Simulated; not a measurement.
Computed results, one entry a study.

```
Ba (Im-3m): converging λ and the resistivity
1.0
    -2.50650    2.50650    2.50650
     2.50650   -2.50650    2.50650
     2.50650    2.50650   -2.50650
Ba
1
Direct
  0.00000 0.00000 0.00000
# method: DFT PBE, scalar-relativistic, plane waves, PAW
# program: unnamed code
# settings of one run: cutoff 420 eV, 10×10×10 k-mesh, Methfessel-Paxton occupations, smearing width 0.2 eV, 12×12×12 scattering mesh, 2×2×2 q-mesh
# cost: 16 runs, 4.3 min in all on 4 threads of Intel Xeon Platinum 8488C (Sapphire Rapids), shared host (the runs of this entry)
# notes: The resistivity is not converged: the component that moves most changes by 12 % between the two finest meshes at 300 K. The Sommerfeld coefficient follows from γ = (π²/3) k_B² N(E_F)(1 + λ) with both spins counted, 3.32 with the factor and 2.71 without (mJ/(mol K²), run with k mesh 10×10×10). In the run quoted no mode is imaginary at the wavevectors of the 2×2×2 mesh; wavevectors off that mesh are interpolated. Only scattering by harmonic phonons counts; impurities, grain boundaries and thermal expansion are left out.
# run: PBE, q 2×2×2, k 10×10×10, scattering 12×12×12 (k mesh 10×10×10)
# coupling constant λ: 0.225
# log mean phonon energy ħω_log: 4.87 meV
# states at the Fermi level: 0.574 states/eV/spin/cell
# resistivity at 300 K: 30.1 μΩ cm
# Drude plasma energy: 2.76 eV
# resistivity times mean free path: 26.2 × 10⁻¹⁶ Ω m²
# Hall coefficient at 300 K: 163 × 10⁻¹¹ m³/C
# change between its two finest scattering meshes: λ 18 %, resistivity at 300 K 12 %
# time of that run: 21 s
```

[Logs are printed without paths, hosts, clocks, repeated set-up lines and the standing remarks that a program may print on its own settings, such as how far it seeks lower states.]

[Hosts, paths, dates, database ids (printed as entryN), source tags and the programs' standing remarks are cut or masked in the printed files.]
